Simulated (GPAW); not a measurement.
Consider CaSi2 (P-3m1).

```
Ca Si
1.0
     3.85000    0.00000    0.00000
    -1.92500    3.33420    0.00000
     0.00000    0.00000    5.20000
Ca Si
1 2
Cartesian
  0.0000 0.0000 0.0000
  1.9250 1.1114 3.1200
  0.0000 2.2228 2.0800
```

Absorber: atom 2, with 3 Si at 2.45 Å and 3 Ca at 3.04 Å (distorted octahedral, site symmetry 3m). Method: GPAW, LDA, excited-electron core hole (neutral cell), 18-atom cell with 6.7 Å between holes, 4×4×2 k points, dipole transitions, Gaussian full width 0.9 eV up to 4 eV, rising linearly to 3.5 eV at 25 eV.

Question: Predict the near-edge structure at the Si K edge.

Main maxima up to 24 eV above the zero (height): 1.0 eV (1.70), 4.3 eV (1.30), 10.4 eV (1.06) and 19.3 eV (0.83). A K edge sees empty p states on the absorber. The total-energy difference is 1843.43 eV. One term is added: -14.86 eV, since the hole is spin-paired here and a spin-polarised one costs that much less in the free atom (computed apart). The photon energy is then 1828.57 eV. The tabulated edge of the element is 1839 eV. The functional leaves an error in such absolute values: in the free atom LDA prices this hole 7.8 eV below PBE (computed apart), and PBE is itself good to a few eV.

The Si K spectrum (energy from the lowest empty level; intensity scaled to a mean of 1 over the first 20 eV; polarised curves are means over the symmetry-equivalent atoms):

```
E (eV)  isotropic  ε ⊥ c  ε ∥ c
  -2.0       0.00   0.00   0.00
  -1.0       0.01   0.01   0.01
   0.0       0.70   0.66   0.77
   1.0       1.70   1.87   1.35
   2.0       1.11   1.18   0.95
   3.0       0.97   1.08   0.75
   4.0       1.28   1.20   1.42
   5.0       1.24   1.06   1.59
   6.0       1.12   1.07   1.23
   7.0       1.11   1.18   0.99
   8.0       1.09   1.10   1.05
   9.0       1.03   1.14   0.83
  10.0       1.04   1.16   0.80
  11.0       1.01   1.05   0.93
  12.0       0.84   0.85   0.83
  13.0       0.79   0.79   0.78
  14.0       0.80   0.79   0.82
  15.0       0.79   0.78   0.81
  16.0       0.76   0.77   0.74
  17.0       0.74   0.77   0.68
  18.0       0.79   0.82   0.72
  19.0       0.83   0.86   0.77
  20.0       0.83   0.85   0.78
  21.0       0.80   0.80   0.79
  22.0       0.78   0.75   0.83
  23.0       0.73   0.67   0.87
  24.0       0.68   0.59   0.85
  25.0       0.64   0.57   0.79
  26.0       0.64   0.60   0.72
  27.0       0.68   0.68   0.69
  28.0       0.74   0.76   0.70
```

The mesh is coarse (0.30 Å⁻¹ between points), so small maxima may be mesh ripples. The structure is a published determination, not relaxed.

Run times and hardware (GPAW, LDA, CaSi2, cutoff 430 eV), all on 4 MPI ranks of Arm Neoverse V2, shared host:

| run | atoms | k-mesh | spectrum's k-mesh | empty bands | core hole | wall time |
| --- | --- | --- | --- | --- | --- | --- |
| SCF | 3 | 7×7×5 | – | – | – | 5.4 s |
| core-level spectrum | 18 | 3×3×2 | 4×4×2 | 240 | XCH | 7.1 min |

[Banner, clock and machine lines of the logs are left out without a mark of their own.]

[Logs are printed without paths, hosts, clocks, repeated set-up lines and the standing remarks that a program may print on its own settings, such as how far it seeks lower states.]

[Hosts, paths, dates, database ids (printed as entryN), source tags and the programs' standing remarks are cut or masked in the printed files.]

[Lists of maxima count a maximum above −3 eV only where it reaches 4 % of the highest in the window and stands out from its surroundings by 2 % of it (1.5 % where it reaches 55 %); shoulders and weaker maxima are passed over, and of the rest the first, up to two pre-edge ones and the few strongest are named.]
